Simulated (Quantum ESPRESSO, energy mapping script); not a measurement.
# CrPdO2: energy mapping under PBE+U (3.5 eV), QE, GBRV (isotropic strain to volume × 0.94)

Wanted: the magnetic order of CrPdO2, its couplings and an estimate of its ordering temperature, by PBE+U (3.5 eV), QE, GBRV.

Method: PBE with U = 3.5 eV on Cr d, ortho-atomic projectors; plane waves, U on orthogonalised atomic orbitals unless named otherwise, collinear spin, no spin–orbit coupling, in Quantum ESPRESSO 7.5.

**1. The starting structure**

It takes space group R-3m (No. 166, trigonal). The conventional cell has a = 2.884 Å, b = 2.884 Å, c = 17.690 Å, α = 90.00°, β = 90.00°, γ = 120.00°. Nearest to Cr lie 6 O at 1.93 Å. Pd has 2 O at 1.97 Å nearest. Nearest to O lie 3 Cr at 1.93 Å and 1 Pd at 1.97 Å. Farther neighbours and most contacts between anions are not listed.

The cell comes from a database of computed structures, and need not be the one that the compound takes in experiment.

This cell differs from the given one by: isotropic strain to volume × 0.94. Atoms follow the cell and are not relaxed.

The U corrects the self-interaction that lets semilocal functionals spread d and f electrons too far. Its value here is typed, not computed. These runs use Quantum ESPRESSO.

**2. Parallel start in cell A (8 atoms)**

The parallel order is the zero of energy for this cell and mesh.

The potential files are GBRV's for PBE; pw.x takes the functional from them.

The input, pw.in:

```
&control
  calculation = 'scf'
  prefix = 'pw'
  outdir = './tmp/'
  pseudo_dir = './pseudo/'
  verbosity = 'low'
/
&system
  ibrav = 0
  nat = 8
  ntyp = 3
  ecutwfc = 45
  ecutrho = 360
  nbnd = 64
  occupations = 'smearing'
  smearing = 'fd'
  degauss = 0.00367493
  nspin = 2
  starting_magnetization(1) = 0.2143
/
&electrons
  conv_thr = 2.0e-08
  electron_maxstep = 120
  mixing_beta = 0.3
  mixing_mode = 'plain'
/
ATOMIC_SPECIES
  Cr 51.9961 Cr.upf
  Pd 106.4200 Pd.upf
  O 15.9990 O.upf
CELL_PARAMETERS angstrom
  -1.44200589 2.49762747 0.00000000
  -4.32601768 -2.49762747 0.00000000
  1.44200589 0.83254249 5.89651831
ATOMIC_POSITIONS crystal
  Cr 0.50000000 0.00000000 0.50000000
  Cr 0.00000000 0.50000000 0.50000000
  Pd 0.50000000 0.50000000 0.00000000
  Pd 0.00000000 0.00000000 0.00000000
  O 0.50000000 0.38867409 0.66602227
  O 0.00000000 0.88867409 0.66602227
  O 0.50000000 0.61132591 0.33397773
  O 0.00000000 0.11132591 0.33397773
K_POINTS automatic
  10 6 5 0 0 0
HUBBARD {ortho-atomic}
U Cr-3d 3.5
```

The run is started by

```console
> OMP_NUM_THREADS=1 mpirun -n 8 pw.x -nk 8 -in pw.in > pw.out
```

The log of the run:

```text
Program PWSCF v.7.5 starts
[...]
unit-cell volume          =     573.2538 (a.u.)^3
     number of atoms/cell      =            8
[...]
number of electrons       =        84.00
     number of Kohn-Sham states=           64
     kinetic-energy cutoff     =      45.0000  Ry
     charge density cutoff     =     360.0000  Ry
     scf convergence threshold =      2.0E-08
[...]
Exchange-correlation= SLA  PW   PBE  PBE
[...]
Hubbard projectors: ortho-atomic
     Hubbard parameters of DFT+U (Dudarev formulation) in eV:
[...]
atomic species   magnetization
[...]
4 Sym. Ops., with inversion, found
[...]
number of k points=    96  Fermi-Dirac smearing, width (Ry)=  0.0037
[...]
Number of occupied Hubbard levels =    6.8000
     Atomic wfc used for Hubbard projectors are orthogonalized
[...]
iteration #  1     ecut=    45.00 Ry     beta= 0.30
[...]
Number of occupied Hubbard levels =   14.8729
[...]
total energy              =    -852.21374220 Ry
     estimated scf accuracy    <      59.69173229 Ry
     total magnetization       =     5.07 Bohr mag/cell
     absolute magnetization    =     5.31 Bohr mag/cell
     iteration #  2     ecut=    45.00 Ry     beta= 0.30
[...]
total energy              =    -873.26820748 Ry
     estimated scf accuracy    <     111.27766403 Ry
     total magnetization       =     0.37 Bohr mag/cell
     absolute magnetization    =     0.50 Bohr mag/cell
     iteration #  3     ecut=    45.00 Ry     beta= 0.30
[...]
total energy              =    -877.88208450 Ry
     estimated scf accuracy    <      26.37087394 Ry
     total magnetization       =     0.09 Bohr mag/cell
     absolute magnetization    =     1.17 Bohr mag/cell
     iteration #  4     ecut=    45.00 Ry     beta= 0.30
[...]
total energy              =    -876.80075215 Ry
     estimated scf accuracy    <      10.40787508 Ry
     total magnetization       =     2.55 Bohr mag/cell
     absolute magnetization    =     3.26 Bohr mag/cell
     iteration #  5     ecut=    45.00 Ry     beta= 0.30
[...]
total energy              =    -877.16566771 Ry
     estimated scf accuracy    <       1.33368908 Ry
     total magnetization       =     4.25 Bohr mag/cell
     absolute magnetization    =     5.42 Bohr mag/cell
     iteration #  6     ecut=    45.00 Ry     beta= 0.30
[...]
total energy              =    -877.38194840 Ry
     estimated scf accuracy    <       0.24438805 Ry
     total magnetization       =     5.83 Bohr mag/cell
     absolute magnetization    =     6.36 Bohr mag/cell
     iteration #  7     ecut=    45.00 Ry     beta= 0.30
[...]
total energy              =    -877.50064482 Ry
     estimated scf accuracy    <       0.10682970 Ry
     total magnetization       =     5.83 Bohr mag/cell
     absolute magnetization    =     6.29 Bohr mag/cell
     iteration #  8     ecut=    45.00 Ry     beta= 0.30
[...]
total energy              =    -877.47458625 Ry
     estimated scf accuracy    <       1.54858025 Ry
     total magnetization       =     4.55 Bohr mag/cell
     absolute magnetization    =     5.58 Bohr mag/cell
     iteration #  9     ecut=    45.00 Ry     beta= 0.30
[...]
total energy              =    -877.50327779 Ry
     estimated scf accuracy    <       0.22791977 Ry
     total magnetization       =     5.75 Bohr mag/cell
     absolute magnetization    =     6.11 Bohr mag/cell
     iteration # 10     ecut=    45.00 Ry     beta= 0.30
[...]
total energy              =    -877.49294538 Ry
     estimated scf accuracy    <       0.08370315 Ry
     total magnetization       =     5.85 Bohr mag/cell
     absolute magnetization    =     6.21 Bohr mag/cell
[...]
total energy              =    -877.49562807 Ry
[...]
iteration # 16     ecut=    45.00 Ry     beta= 0.30
[...]
total energy              =    -877.49563351 Ry
     estimated scf accuracy    <       0.00001189 Ry
     total magnetization       =     5.88 Bohr mag/cell
     absolute magnetization    =     6.22 Bohr mag/cell
     iteration # 17     ecut=    45.00 Ry     beta= 0.30
[...]
total energy              =    -877.49563650 Ry
     estimated scf accuracy    <       0.00000121 Ry
     total magnetization       =     5.88 Bohr mag/cell
     absolute magnetization    =     6.21 Bohr mag/cell
     iteration # 18     ecut=    45.00 Ry     beta= 0.30
[...]
total energy              =    -877.49563712 Ry
     estimated scf accuracy    <       0.00000028 Ry
     total magnetization       =     5.88 Bohr mag/cell
     absolute magnetization    =     6.21 Bohr mag/cell
     iteration # 19     ecut=    45.00 Ry     beta= 0.30
[...]
total energy              =    -877.49563723 Ry
     estimated scf accuracy    <       0.00000003 Ry
     total magnetization       =     5.88 Bohr mag/cell
     absolute magnetization    =     6.21 Bohr mag/cell
     iteration # 20     ecut=    45.00 Ry     beta= 0.30
[...]
Magnetic moment per site  (integrated on atomic sphere of radius R)
     atom   1 (R=0.276)  charge= 10.8068  magn=  2.4103
     atom   2 (R=0.276)  charge= 10.8068  magn=  2.4103
     atom   3 (R=0.282)  charge= 11.8126  magn= -0.0108
     atom   4 (R=0.282)  charge= 11.8126  magn= -0.0108
     atom   5 (R=0.276)  charge=  5.4492  magn= -0.0130
     atom   6 (R=0.276)  charge=  5.4491  magn= -0.0130
     atom   7 (R=0.276)  charge=  5.4492  magn= -0.0130
     atom   8 (R=0.276)  charge=  5.4491  magn= -0.0130
     End of self-consistent calculation
     =================== HUBBARD OCCUPATIONS ===================
     ------------------------ ATOM    1 ------------------------
     Tr[ns(  1)] (up, down, total) =   3.58303  0.60897  4.19200
     Atomic magnetic moment for atom   1 =   2.97407
     SPIN  1
     eigenvalues:
       0.317  0.317  0.983  0.983  0.984
     eigenvectors (columns):
       0.000 -0.000  0.000 -0.032  0.999
       0.693  0.400 -0.300 -0.519 -0.017
       0.400 -0.693  0.520 -0.300 -0.010
       0.300 -0.520 -0.693  0.400  0.013
       0.520  0.300  0.400  0.693  0.022
     occupation matrix ns (before diag.):
       0.984 -0.000 -0.000  0.000  0.000
      -0.000  0.556 -0.000 -0.000 -0.320
      -0.000 -0.000  0.556 -0.320 -0.000
       0.000 -0.000 -0.320  0.743  0.000
[...]
SPIN  2
     eigenvalues:
[...]
eigenvectors (columns):
[...]
occupation matrix ns (before diag.):
[...]
------------------------ ATOM    2 ------------------------
     Tr[ns(  2)] (up, down, total) =   3.58303  0.60897  4.19201
     Atomic magnetic moment for atom   2 =   2.97406
     SPIN  1
     eigenvalues:
[...]
eigenvectors (columns):
[...]
occupation matrix ns (before diag.):
[...]
SPIN  2
     eigenvalues:
[...]
eigenvectors (columns):
[...]
occupation matrix ns (before diag.):
       0.050  0.000  0.000 -0.000 -0.000
       0.000  0.156 -0.000 -0.000  0.072
       0.000 -0.000  0.156  0.072 -0.000
      -0.000 -0.000  0.072  0.124 -0.000
      -0.000  0.072 -0.000 -0.000  0.124
     Number of occupied Hubbard levels =    8.3840
     Number of k-points >= 100: set verbosity='high' to print the bands.
     the Fermi energy is    14.5045 ev
!    total energy              =    -877.49563727 Ry
     estimated scf accuracy    <          5.6E-09 Ry
     smearing contrib. (-TS)   =      -0.00091903 Ry
     internal energy E=F+TS    =    -877.49471824 Ry
     The total energy is F=E-TS. E is the sum of the following terms:
     one-electron contribution =    -298.95173295 Ry
     hartree contribution      =     205.55208419 Ry
     xc contribution           =    -137.52132493 Ry
     ewald contribution        =    -646.82803055 Ry
     Hubbard energy            =       0.25428600 Ry
     total magnetization       =     5.88 Bohr mag/cell
     absolute magnetization    =     6.21 Bohr mag/cell
     convergence has been achieved in  20 iterations
=------------------------------------------------------------------------------=
   JOB DONE.
=------------------------------------------------------------------------------=
```

Elapsed: 2.4 min, on 8 MPI ranks of Arm Neoverse V2, shared host; peak memory 1.6 GiB; 19 min of CPU time.

Spin moment in the sphere by atom:

```
atom  spin moment in the sphere (μB)
 Cr1                            2.41
 Cr2                            2.41
 Pd3                           -0.01
 Pd4                           -0.01
  O5                           -0.01
  O6                           -0.01
  O7                           -0.01
  O8                           -0.01
```

The run ends ferromagnetic.

**3. Run 2 (compensated +−; cell A, 8 atoms)**

This order reverses 4 of the 6 neighbours at 2.88 Å and 4 of the 6 neighbours at 6.13 Å, counted for an average magnetic atom.

pw.in: that of step 2 with these lines changed.

```diff
@@ -10,6 +10,6 @@
   nat = 8
-  ntyp = 3
+  ntyp = 4
   ecutwfc = 45
   ecutrho = 360
-  nbnd = 64
+  nbnd = 61
   occupations = 'smearing'
@@ -19,2 +19,3 @@
   starting_magnetization(1) = 0.2143
+  starting_magnetization(2) = -0.2143
 /
@@ -27,3 +28,4 @@
 ATOMIC_SPECIES
-  Cr 51.9961 Cr.upf
+  Cr1 51.9961 Cr.upf
+  Cr2 51.9961 Cr.upf
   Pd 106.4200 Pd.upf
@@ -35,4 +37,4 @@
 ATOMIC_POSITIONS crystal
-  Cr 0.50000000 0.00000000 0.50000000
-  Cr 0.00000000 0.50000000 0.50000000
+  Cr1 0.50000000 0.00000000 0.50000000
+  Cr2 0.00000000 0.50000000 0.50000000
   Pd 0.50000000 0.50000000 0.00000000
@@ -46,2 +48,3 @@
 HUBBARD {ortho-atomic}
-U Cr-3d 3.5
+U Cr1-3d 3.5
+U Cr2-3d 3.5
```

The log of the run:

```text
[banner, memory and clock lines left out]
Program PWSCF v.7.5 starts
[...]
unit-cell volume          =     573.2538 (a.u.)^3
     number of atoms/cell      =            8
[...]
number of electrons       =        84.00
     number of Kohn-Sham states=           61
     kinetic-energy cutoff     =      45.0000  Ry
     charge density cutoff     =     360.0000  Ry
     scf convergence threshold =      2.0E-08
[...]
Exchange-correlation= SLA  PW   PBE  PBE
[...]
Hubbard projectors: ortho-atomic
     Hubbard parameters of DFT+U (Dudarev formulation) in eV:
[...]
atomic species   magnetization
[...]
4 Sym. Ops., with inversion, found
[...]
number of k points=    96  Fermi-Dirac smearing, width (Ry)=  0.0037
[...]
Number of occupied Hubbard levels =    6.8000
     Atomic wfc used for Hubbard projectors are orthogonalized
[...]
iteration #  1     ecut=    45.00 Ry     beta= 0.30
[...]
Number of occupied Hubbard levels =   15.1873
[...]
total energy              =    -850.76975951 Ry
     estimated scf accuracy    <      62.74546163 Ry
     total magnetization       =     0.00 Bohr mag/cell
     absolute magnetization    =     4.90 Bohr mag/cell
     iteration #  2     ecut=    45.00 Ry     beta= 0.30
[...]
total energy              =    -873.02103851 Ry
     estimated scf accuracy    <     118.35177562 Ry
     total magnetization       =    -0.00 Bohr mag/cell
     absolute magnetization    =     0.42 Bohr mag/cell
     iteration #  3     ecut=    45.00 Ry     beta= 0.30
[...]
total energy              =    -878.20209339 Ry
     estimated scf accuracy    <      28.06053140 Ry
     total magnetization       =    -0.00 Bohr mag/cell
     absolute magnetization    =     0.76 Bohr mag/cell
[...]
total energy              =    -877.49781008 Ry
[...]
iteration # 17     ecut=    45.00 Ry     beta= 0.30
[...]
total energy              =    -877.49781043 Ry
     estimated scf accuracy    <       0.00000014 Ry
     total magnetization       =    -0.00 Bohr mag/cell
     absolute magnetization    =     6.17 Bohr mag/cell
     iteration # 18     ecut=    45.00 Ry     beta= 0.30
[...]
Magnetic moment per site  (integrated on atomic sphere of radius R)
     atom   1 (R=0.276)  charge= 10.8018  magn=  2.3766
     atom   2 (R=0.276)  charge= 10.8018  magn= -2.3766
     atom   3 (R=0.282)  charge= 11.8130  magn= -0.0087
[...]
atom   7 (R=0.276)  charge=  5.4493  magn=  0.0020
     atom   8 (R=0.276)  charge=  5.4493  magn= -0.0020
     End of self-consistent calculation
     =================== HUBBARD OCCUPATIONS ===================
     ------------------------ ATOM    1 ------------------------
     Tr[ns(  1)] (up, down, total) =   3.56442  0.62617  4.19060
     Atomic magnetic moment for atom   1 =   2.93825
     SPIN  1
     eigenvalues:
       0.305  0.317  0.979  0.980  0.983
     eigenvectors (columns):
       0.000 -0.010 -0.000  0.985  0.170
      -0.395  0.690 -0.307  0.096 -0.515
[...]
occupation matrix ns (before diag.):
[...]
SPIN  2
     eigenvalues:
[...]
eigenvectors (columns):
[...]
occupation matrix ns (before diag.):
[...]
------------------------ ATOM    2 ------------------------
     Tr[ns(  2)] (up, down, total) =   0.62617  3.56442  4.19059
     Atomic magnetic moment for atom   2 =  -2.93825
     SPIN  1
     eigenvalues:
[...]
eigenvectors (columns):
[...]
occupation matrix ns (before diag.):
[...]
SPIN  2
     eigenvalues:
[...]
eigenvectors (columns):
[...]
occupation matrix ns (before diag.):
[...]
0.002  0.003 -0.325  0.729  0.006
       0.004 -0.322  0.003  0.006  0.736
     Number of occupied Hubbard levels =    8.3812
     Number of k-points >= 100: set verbosity='high' to print the bands.
     the Fermi energy is    14.5179 ev
!    total energy              =    -877.49781057 Ry
     estimated scf accuracy    <       0.00000001 Ry
     smearing contrib. (-TS)   =      -0.00090760 Ry
     internal energy E=F+TS    =    -877.49690297 Ry
     The total energy is F=E-TS. E is the sum of the following terms:
     one-electron contribution =    -298.87717244 Ry
     hartree contribution      =     205.45446407 Ry
     xc contribution           =    -137.50393911 Ry
     ewald contribution        =    -646.82803055 Ry
     Hubbard energy            =       0.25777506 Ry
     total magnetization       =     0.00 Bohr mag/cell
     absolute magnetization    =     6.16 Bohr mag/cell
     convergence has been achieved in  18 iterations
```

Elapsed: 2.2 min, on 8 MPI ranks; peak memory 1.6 GiB.

Spin moment in the sphere by atom:

```csv
atom,spin moment in the sphere (μB)
Cr1,2.38
Cr2,-2.38
Pd3,-0.01
Pd4,0.01
O5,0.00
O6,0.00
O7,0.00
O8,0.00
```

The run ends antiferromagnetic, 14.82 meV a magnetic atom below the parallel order of its cell (energies taken at zero occupation width, not the printed F).

**4. Run 3 (parallel; cell B, 8 atoms)**

The parallel order again, as the reference for this cell.

This run holds the same structure in another cell (α 105.8 → 97.8°, β 90.0 → 103.6°).

The input, pw.in:

```
&control
  calculation = 'scf'
  prefix = 'pw'
  outdir = './tmp/'
  pseudo_dir = './pseudo/'
  verbosity = 'low'
/
&system
  ibrav = 0
  nat = 8
  ntyp = 3
  ecutwfc = 45
  ecutrho = 360
  nbnd = 64
  occupations = 'smearing'
  smearing = 'fd'
  degauss = 0.00367493
  nspin = 2
  starting_magnetization(1) = 0.2143
/
&electrons
  conv_thr = 2.0e-08
  electron_maxstep = 120
  mixing_beta = 0.3
  mixing_mode = 'plain'
/
ATOMIC_SPECIES
  Cr 51.9961 Cr.upf
  Pd 106.4200 Pd.upf
  O 15.9990 O.upf
CELL_PARAMETERS angstrom
  -2.88401179 0.00000000 0.00000000
  0.00000000 4.99525494 0.00000000
  1.44200589 -0.83254249 -5.89651831
ATOMIC_POSITIONS crystal
  Cr 0.25000000 0.75000000 0.50000000
  Cr 0.75000000 0.25000000 0.50000000
  Pd 0.00000000 0.00000000 0.00000000
  Pd 0.50000000 0.50000000 0.00000000
  O 0.66698886 0.55566295 0.33397773
  O 0.16698886 0.05566296 0.33397773
  O 0.83301114 0.94433705 0.66602227
  O 0.33301114 0.44433704 0.66602227
K_POINTS automatic
  10 6 10 0 0 0
HUBBARD {ortho-atomic}
U Cr-3d 3.5
```

The log of the run:

```text
[banner, memory and clock lines left out]
Program PWSCF v.7.5 starts
[...]
unit-cell volume          =     573.2538 (a.u.)^3
     number of atoms/cell      =            8
[...]
number of electrons       =        84.00
     number of Kohn-Sham states=           64
     kinetic-energy cutoff     =      45.0000  Ry
     charge density cutoff     =     360.0000  Ry
[...]
The total energy is F=E-TS. E is the sum of the following terms:
     one-electron contribution =    -298.95170526 Ry
     hartree contribution      =     205.55204463 Ry
     xc contribution           =    -137.52131465 Ry
     ewald contribution        =    -646.82803018 Ry
     Hubbard energy            =       0.25429208 Ry
     total magnetization       =     5.88 Bohr mag/cell
     absolute magnetization    =     6.21 Bohr mag/cell
     convergence has been achieved in  19 iterations
[key lines of the parts left out:]
!    total energy              =    -877.49563598 Ry
the Fermi energy is    14.5039 ev
```

Run time: 4.1 min. Hardware: 8 MPI ranks; peak memory 2.1 GiB; 33 min of CPU time.

The run ends ferromagnetic. For each magnetic atom its energy differs from the parallel run of the first cell by 0.02 meV, an error that one common reference would have brought in.

**5. Run 4 (compensated +−; cell B, 8 atoms)**

This order reverses 4 of the 6 neighbours at 2.88 Å and 2 of the 6 neighbours at 6.13 Å, counted for an average magnetic atom.

pw.in: that of step 4 with these lines changed.

```diff
@@ -10,6 +10,6 @@
   nat = 8
-  ntyp = 3
+  ntyp = 4
   ecutwfc = 45
   ecutrho = 360
-  nbnd = 64
+  nbnd = 61
   occupations = 'smearing'
@@ -19,2 +19,3 @@
   starting_magnetization(1) = 0.2143
+  starting_magnetization(2) = -0.2143
 /
@@ -27,3 +28,4 @@
 ATOMIC_SPECIES
-  Cr 51.9961 Cr.upf
+  Cr1 51.9961 Cr.upf
+  Cr2 51.9961 Cr.upf
   Pd 106.4200 Pd.upf
@@ -35,4 +37,4 @@
 ATOMIC_POSITIONS crystal
-  Cr 0.25000000 0.75000000 0.50000000
-  Cr 0.75000000 0.25000000 0.50000000
+  Cr1 0.25000000 0.75000000 0.50000000
+  Cr2 0.75000000 0.25000000 0.50000000
   Pd 0.00000000 0.00000000 0.00000000
@@ -46,2 +48,3 @@
 HUBBARD {ortho-atomic}
-U Cr-3d 3.5
+U Cr1-3d 3.5
+U Cr2-3d 3.5
```

The log of the run:

```text
[banner, memory and clock lines left out]
Program PWSCF v.7.5 starts
[...]
unit-cell volume          =     573.2538 (a.u.)^3
     number of atoms/cell      =            8
[...]
number of electrons       =        84.00
     number of Kohn-Sham states=           61
     kinetic-energy cutoff     =      45.0000  Ry
     charge density cutoff     =     360.0000  Ry
[...]
The total energy is F=E-TS. E is the sum of the following terms:
     one-electron contribution =    -298.87500797 Ry
     hartree contribution      =     205.44976400 Ry
     xc contribution           =    -137.50222685 Ry
     ewald contribution        =    -646.82803018 Ry
     Hubbard energy            =       0.25823828 Ry
     total magnetization       =    -0.00 Bohr mag/cell
     absolute magnetization    =     6.12 Bohr mag/cell
     convergence has been achieved in  18 iterations
[key lines of the parts left out:]
!    total energy              =    -877.49817481 Ry
the Fermi energy is    14.5215 ev
```

The job ended after 3.7 min (8 MPI ranks; peak memory 2.1 GiB).

The run ends antiferromagnetic, 17.31 meV a magnetic atom below the parallel order of its cell (energies taken at zero occupation width, not the printed F).

(Continued in part 2 of 2.)

[Logs and program files are shortened in this print: banners, set-up blocks, solver, clock and traceback lines can be left out without a mark of their own.]

[Logs are printed without paths, hosts, clocks, repeated set-up lines and the standing remarks that a program may print on its own settings, such as how far it seeks lower states.]

[Hosts, paths, dates, database ids (printed as entryN), source tags and the programs' standing remarks are cut or masked in the printed files.]

[Where a cell is said to come from a database of computed structures, the database is the Materials Project.]
